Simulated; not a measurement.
**Magnetic state of Mn2N from several starts**

Aim: find out whether Mn2N carries moments, and which collinear order costs least.

Program: an electronic-structure code. Level of theory: PBEsol with U = 5.2 eV on Mn d; plane-wave spin-polarised DFT, collinear, default PAW files, self-consistent single point. Results are calculated unless marked as measured.

This is a report of a sequence of runs, with most program output left out.

In doubt: warnings of the run leave room for a lower electronic state (step 2), so energies may not be the lowest and differences between runs may mislead.

### Step 1. Starting point

It takes space group P-3m1 (No. 164, trigonal). Conventional cell: a = 2.824 Å, b = 2.824 Å, c = 4.402 Å, α = 90.00°, β = 90.00°, γ = 120.00°. Nearest to Mn lie 3 N at 1.98 Å. Nearest to N lie 6 Mn at 1.98 Å. Farther neighbours and most contacts between anions are not listed.

As a file:

```cif
data_structure
_symmetry_space_group_name_H-M 'P 1'
_symmetry_Int_Tables_number 1
_cell_length_a 2.8243
_cell_length_b 2.8243
_cell_length_c 4.4017
_cell_angle_alpha 90.000
_cell_angle_beta 90.000
_cell_angle_gamma 120.000
_cell_volume 30.41
loop_
_atom_site_label
_atom_site_type_symbol
_atom_site_fract_x
_atom_site_fract_y
_atom_site_fract_z
_atom_site_occupancy
Mn1 Mn 0.33333 0.66667 0.24516 1
Mn2 Mn 0.66667 0.33333 0.75484 1
N3 N 0.00000 0.00000 0.50000 1
```

### Step 2. Start 1: ferro ++

The first start has every moment pointing the same way.

input.yaml

```yaml
crystal:
  lattice:
    - [2.8242717409, 0.0, 0.0]
    - [-1.4121358704, 2.4458910748, 0.0]
    - [0.0, 0.0, 4.401665]
  atoms:
    - { symbol: Mn, position: [0.33333333, 0.66666667, 0.245161], spin: 4.5 }
    - { symbol: Mn, position: [0.66666667, 0.33333333, 0.754839], spin: 4.5 }
    - { symbol: "N", position: [0.0, 0.0, 0.5] }
magnetization:
  spin_polarized: true
kpoints:
  mp_grid: { grid: [12, 12, 6] }
hamiltonian:
  xc: pbesol
  hubbard: { sites: [{ species: Mn, l: d, u_eff: 5.2 }] }
scf:
  occupations: { method: fermi_dirac, width: 0.05 }
checkpoint:
  write: ground.run
  compress: false
  write_wavefunctions: false
  write_every: 100000
```

Launch:

```sh
> dft run input.yaml --threads 2 --pin off --max-ram 5120MiB --backend cpu --events-out ev --progress --plain --runs-dir out
```

Wall time 17 s (2 threads of Arm Neoverse N1, shared host); peak memory 0.43 GiB.

Site moment by atom:

```
atom  site moment (μB)
 Mn1              3.49
 Mn2              3.49
  N3             -0.12
```

The run ends ferromagnetic, with moments up to 3.49 μB.

### Step 3. Order 2, typed as antiferro +−

Now an order with opposed moments, at the same cutoff and smearing.

To compare like with like, the orbital state of the lowest run so far is carried over.

input.yaml

```yaml
crystal:
  lattice:
    - [2.8242717409, 0.0, 0.0]
    - [-1.4121358704, 2.4458910748, 0.0]
    - [0.0, 0.0, 4.401665]
  atoms:
    - { symbol: Mn, position: [0.33333333, 0.66666667, 0.245161], spin: 4.5 }
    - { symbol: Mn, position: [0.66666667, 0.33333333, 0.754839], spin: -4.5 }
    - { symbol: "N", position: [0.0, 0.0, 0.5] }
magnetization:
  spin_polarized: true
kpoints:
  mp_grid: { grid: [12, 12, 6] }
hamiltonian:
  xc: pbesol
  hubbard:
    occupation_matrices:
      a0_more:
        matrix:
          - [0.9876, 0.0, 0.0, 0.0, 0.0]
          - [0.0, 0.9345, 0.0, 0.0, 0.0404]
          - [0.0, 0.0, 0.9345, 0.0404, 0.0]
          - [0.0, 0.0, 0.0404, 0.9612, 0.0]
          - [0.0, 0.0404, 0.0, 0.0, 0.9612]
      a0_less:
        matrix:
          - [0.1045, 0.0, 0.0, 0.0, 0.0]
          - [0.0, 0.1578, 0.0, 0.0, -0.0658]
          - [0.0, 0.0, 0.1578, -0.0658, 0.0]
          - [0.0, 0.0, -0.0658, 0.1364, 0.0]
          - [0.0, -0.0658, 0.0, 0.0, 0.1364]
      a1_more:
        matrix:
          - [0.9876, 0.0, 0.0, 0.0, 0.0]
          - [0.0, 0.9345, 0.0, 0.0, 0.0404]
          - [0.0, 0.0, 0.9345, 0.0404, 0.0]
          - [0.0, 0.0, 0.0404, 0.9612, 0.0]
          - [0.0, 0.0404, 0.0, 0.0, 0.9612]
      a1_less:
        matrix:
          - [0.1045, 0.0, 0.0, 0.0, 0.0]
          - [0.0, 0.1578, 0.0, 0.0, -0.0658]
          - [0.0, 0.0, 0.1578, -0.0658, 0.0]
          - [0.0, 0.0, -0.0658, 0.1364, 0.0]
          - [0.0, -0.0658, 0.0, 0.0, 0.1364]
    sites:
      - { site: 0, l: d, u_eff: 5.2, starting_ns: [{ spin: up, occupation_matrix: a0_more }, { spin: down, occupation_matrix: a0_less }] }
      - { site: 1, l: d, u_eff: 5.2, starting_ns: [{ spin: up, occupation_matrix: a1_less }, { spin: down, occupation_matrix: a1_more }] }
scf:
  occupations: { method: fermi_dirac, width: 0.05 }
  lower_state_search: "off"
checkpoint:
  write: ground.run
  compress: false
  write_wavefunctions: false
  write_every: 100000
```

The job ended after 24 s (2 threads; peak memory 0.45 GiB).

Site moment by atom:

```
atom  site moment (μB)
 Mn1              3.48
 Mn2             -3.48
  N3              0.00
```

The run ends antiferromagnetic, with moments up to 3.48 μB, 177 meV an atom below the first run in free energy.

### Step 4. Run 3 (antiferro q=(0,1/2,1/2) +−−+)

Wavevectors q are in fractions of the reciprocal vectors of the first cell as typed.

The shells start from the occupation matrices of the lowest run so far, in the hope that the orders share one orbital state.

The cell is doubled to 6 atoms to hold this order.

input.yaml

```yaml
crystal:
  lattice:
    - [2.8242717409, 0.0, 0.0]
    - [-2.8242717408, 4.8917821496, 0.0]
    - [-1.4121358704, 2.4458910748, 4.401665]
  atoms:
    - { symbol: Mn, position: [0.33333333, 0.210752835, 0.245161], spin: 4.5 }
    - { symbol: Mn, position: [0.33333333, 0.710752835, 0.245161], spin: -4.5 }
    - { symbol: Mn, position: [0.66666667, 0.789247165, 0.754839], spin: -4.5 }
    - { symbol: Mn, position: [0.66666667, 0.289247165, 0.754839], spin: 4.5 }
    - { symbol: "N", position: [0.0, 0.75, 0.5] }
    - { symbol: "N", position: [0.0, 0.25, 0.5] }
magnetization:
  spin_polarized: true
kpoints:
  mp_grid: { grid: [12, 6, 12] }
hamiltonian:
  xc: pbesol
  hubbard:
    occupation_matrices:
      a0_more:
        matrix:
          - [0.9689, 0.0, 0.0, 0.0, 0.0]
          - [0.0, 0.9451, 0.0, 0.0, 0.0244]
          - [0.0, 0.0, 0.9451, 0.0244, 0.0]
          - [0.0, 0.0, 0.0244, 0.9665, 0.0]
          - [0.0, 0.0244, 0.0, 0.0, 0.9665]
      a0_less:
        matrix:
          - [0.0772, 0.0, 0.0, 0.0, 0.0]
          - [0.0, 0.1659, 0.0, 0.0, -0.0828]
          - [0.0, 0.0, 0.1659, -0.0828, 0.0]
          - [0.0, 0.0, -0.0828, 0.1354, 0.0]
          - [0.0, -0.0828, 0.0, 0.0, 0.1354]
      a1_more:
        matrix:
          - [0.9689, 0.0, 0.0, 0.0, 0.0]
          - [0.0, 0.9451, 0.0, 0.0, 0.0244]
          - [0.0, 0.0, 0.9451, 0.0244, 0.0]
          - [0.0, 0.0, 0.0244, 0.9665, 0.0]
          - [0.0, 0.0244, 0.0, 0.0, 0.9665]
      a1_less:
        matrix:
          - [0.0772, 0.0, 0.0, 0.0, 0.0]
          - [0.0, 0.1659, 0.0, 0.0, -0.0828]
          - [0.0, 0.0, 0.1659, -0.0828, 0.0]
          - [0.0, 0.0, -0.0828, 0.1354, 0.0]
          - [0.0, -0.0828, 0.0, 0.0, 0.1354]
    sites:
      - { site: 0, l: d, u_eff: 5.2, starting_ns: [{ spin: up, occupation_matrix: a0_more }, { spin: down, occupation_matrix: a0_less }] }
      - { site: 1, l: d, u_eff: 5.2, starting_ns: [{ spin: up, occupation_matrix: a0_less }, { spin: down, occupation_matrix: a0_more }] }
      - { site: 2, l: d, u_eff: 5.2, starting_ns: [{ spin: up, occupation_matrix: a1_less }, { spin: down, occupation_matrix: a1_more }] }
      - { site: 3, l: d, u_eff: 5.2, starting_ns: [{ spin: up, occupation_matrix: a1_more }, { spin: down, occupation_matrix: a1_less }] }
scf:
  occupations: { method: fermi_dirac, width: 0.05 }
  lower_state_search: "off"
checkpoint:
  write: ground.run
  compress: false
  write_wavefunctions: false
  write_every: 100000
```

The job ended after 61 s (2 threads; peak memory 1.3 GiB; 2 min of CPU time).

Site moment by atom:

```
atom  site moment (μB)
 Mn1              3.51
 Mn2             -3.51
 Mn3             -3.51
 Mn4              3.51
  N5              0.03
  N6             -0.03
```

The run ends antiferromagnetic, with moments up to 3.51 μB, 278 meV an atom below the first run in free energy.

### Step 5. Order 4, typed as antiferro q=(0,1/2,1/2) +−+−

A self-consistent run from these starting moments shows which magnetic state they lead to.

The shells start from the occupation matrices of the lowest run so far, in the hope that the orders share one orbital state.

This order needs a doubled cell of 6 atoms.

input.yaml

```yaml
crystal:
  lattice:
    - [2.8242717409, 0.0, 0.0]
    - [-2.8242717408, 4.8917821496, 0.0]
    - [-1.4121358704, 2.4458910748, 4.401665]
  atoms:
    - { symbol: Mn, position: [0.33333333, 0.210752835, 0.245161], spin: 4.5 }
    - { symbol: Mn, position: [0.33333333, 0.710752835, 0.245161], spin: -4.5 }
    - { symbol: Mn, position: [0.66666667, 0.789247165, 0.754839], spin: 4.5 }
    - { symbol: Mn, position: [0.66666667, 0.289247165, 0.754839], spin: -4.5 }
    - { symbol: "N", position: [0.0, 0.75, 0.5] }
    - { symbol: "N", position: [0.0, 0.25, 0.5] }
magnetization:
  spin_polarized: true
kpoints:
  mp_grid: { grid: [12, 6, 12] }
hamiltonian:
  xc: pbesol
  hubbard:
    occupation_matrices:
      a0_more:
        matrix:
          - [0.9832, 0.0, -0.0007, -0.0051, 0.0]
          - [0.0, 0.9459, 0.0, 0.0, 0.0299]
          - [-0.0007, 0.0, 0.9425, 0.0347, 0.0]
          - [-0.0051, 0.0, 0.0347, 0.9616, 0.0]
          - [0.0, 0.0299, 0.0, 0.0, 0.9585]
      a0_less:
        matrix:
          - [0.1006, 0.0, 0.0092, 0.0156, 0.0]
          - [0.0, 0.1529, 0.0, 0.0, -0.0614]
          - [0.0092, 0.0, 0.1598, -0.074, 0.0]
          - [0.0156, 0.0, -0.074, 0.1134, 0.0]
          - [0.0, -0.0614, 0.0, 0.0, 0.1336]
      a1_more:
        matrix:
          - [0.9832, 0.0, -0.0007, -0.0051, 0.0]
          - [0.0, 0.9459, 0.0, 0.0, 0.0299]
          - [-0.0007, 0.0, 0.9425, 0.0347, 0.0]
          - [-0.0051, 0.0, 0.0347, 0.9616, 0.0]
          - [0.0, 0.0299, 0.0, 0.0, 0.9585]
      a1_less:
        matrix:
          - [0.1006, 0.0, 0.0092, 0.0156, 0.0]
          - [0.0, 0.1529, 0.0, 0.0, -0.0614]
          - [0.0092, 0.0, 0.1598, -0.074, 0.0]
          - [0.0156, 0.0, -0.074, 0.1134, 0.0]
          - [0.0, -0.0614, 0.0, 0.0, 0.1336]
    sites:
      - { site: 0, l: d, u_eff: 5.2, starting_ns: [{ spin: up, occupation_matrix: a0_more }, { spin: down, occupation_matrix: a0_less }] }
      - { site: 1, l: d, u_eff: 5.2, starting_ns: [{ spin: up, occupation_matrix: a0_less }, { spin: down, occupation_matrix: a0_more }] }
      - { site: 2, l: d, u_eff: 5.2, starting_ns: [{ spin: up, occupation_matrix: a1_more }, { spin: down, occupation_matrix: a1_less }] }
      - { site: 3, l: d, u_eff: 5.2, starting_ns: [{ spin: up, occupation_matrix: a1_less }, { spin: down, occupation_matrix: a1_more }] }
scf:
  occupations: { method: fermi_dirac, width: 0.05 }
  lower_state_search: "off"
checkpoint:
  write: ground.run
  compress: false
  write_wavefunctions: false
  write_every: 100000
```

Wall time 58 s (2 threads); peak memory 1.3 GiB.

The run ends antiferromagnetic, with moments up to 3.49 μB, 352 meV an atom below the first run in free energy.

### Step 6. Start 5: antiferro q=(0,1/2,1/2) +−−+

An open shell under U can end in several orbital states, so this order is run again from the occupation matrices of the lowest run so far.

input.yaml

```yaml
crystal:
  lattice:
    - [2.8242717409, 0.0, 0.0]
    - [-2.8242717408, 4.8917821496, 0.0]
    - [-1.4121358704, 2.4458910748, 4.401665]
  atoms:
    - { symbol: Mn, position: [0.33333333, 0.210752835, 0.245161], spin: 4.5 }
    - { symbol: Mn, position: [0.33333333, 0.710752835, 0.245161], spin: -4.5 }
    - { symbol: Mn, position: [0.66666667, 0.789247165, 0.754839], spin: -4.5 }
    - { symbol: Mn, position: [0.66666667, 0.289247165, 0.754839], spin: 4.5 }
    - { symbol: "N", position: [0.0, 0.75, 0.5] }
    - { symbol: "N", position: [0.0, 0.25, 0.5] }
magnetization:
  spin_polarized: true
kpoints:
  mp_grid: { grid: [12, 6, 12] }
hamiltonian:
  xc: pbesol
  hubbard:
    occupation_matrices:
      a0_more:
        matrix:
          - [0.9797, 0.0, 0.0042, -0.0028, 0.0]
          - [0.0, 0.9513, 0.0, 0.0, 0.0271]
          - [0.0042, 0.0, 0.9304, 0.0308, 0.0]
          - [-0.0028, 0.0, 0.0308, 0.9678, 0.0]
          - [0.0, 0.0271, 0.0, 0.0, 0.9626]
      a0_less:
        matrix:
          - [0.0852, 0.0, 0.0015, 0.0027, 0.0]
          - [0.0, 0.1884, 0.0, 0.0, -0.0662]
          - [0.0015, 0.0, 0.1522, -0.0702, 0.0]
          - [0.0027, 0.0, -0.0702, 0.1254, 0.0]
          - [0.0, -0.0662, 0.0, 0.0, 0.1289]
      a1_more:
        matrix:
          - [0.9797, 0.0, 0.0042, -0.0028, 0.0]
          - [0.0, 0.9513, 0.0, 0.0, 0.0271]
          - [0.0042, 0.0, 0.9304, 0.0308, 0.0]
          - [-0.0028, 0.0, 0.0308, 0.9678, 0.0]
          - [0.0, 0.0271, 0.0, 0.0, 0.9626]
      a1_less:
        matrix:
          - [0.0852, 0.0, 0.0015, 0.0027, 0.0]
          - [0.0, 0.1884, 0.0, 0.0, -0.0662]
          - [0.0015, 0.0, 0.1522, -0.0702, 0.0]
          - [0.0027, 0.0, -0.0702, 0.1254, 0.0]
          - [0.0, -0.0662, 0.0, 0.0, 0.1289]
    sites:
      - { site: 0, l: d, u_eff: 5.2, starting_ns: [{ spin: up, occupation_matrix: a0_more }, { spin: down, occupation_matrix: a0_less }] }
      - { site: 1, l: d, u_eff: 5.2, starting_ns: [{ spin: up, occupation_matrix: a0_less }, { spin: down, occupation_matrix: a0_more }] }
      - { site: 2, l: d, u_eff: 5.2, starting_ns: [{ spin: up, occupation_matrix: a1_less }, { spin: down, occupation_matrix: a1_more }] }
      - { site: 3, l: d, u_eff: 5.2, starting_ns: [{ spin: up, occupation_matrix: a1_more }, { spin: down, occupation_matrix: a1_less }] }
scf:
  occupations: { method: fermi_dirac, width: 0.05 }
  lower_state_search: "off"
checkpoint:
  write: ground.run
  compress: false
  write_wavefunctions: false
  write_every: 100000
```

Elapsed: 58 s, on 2 threads; peak memory 1.3 GiB.

The run ends antiferromagnetic, with moments up to 3.51 μB, 278 meV an atom below the first run in free energy.

It ends on the same state as the earlier run of this order.

[end of part 1 of 2]

[Logs and program files are shortened in this print: banners, set-up blocks, solver, clock and traceback lines can be left out without a mark of their own.]

[Logs are printed without paths, hosts, clocks, repeated set-up lines and the standing remarks that a program may print on its own settings, such as how far it seeks lower states.]

[Hosts, paths, dates, database ids (printed as entryN), source tags and the programs' standing remarks are cut or masked in the printed files.]

[Where a cell is said to come from a database of computed structures, the database is the Materials Project.]
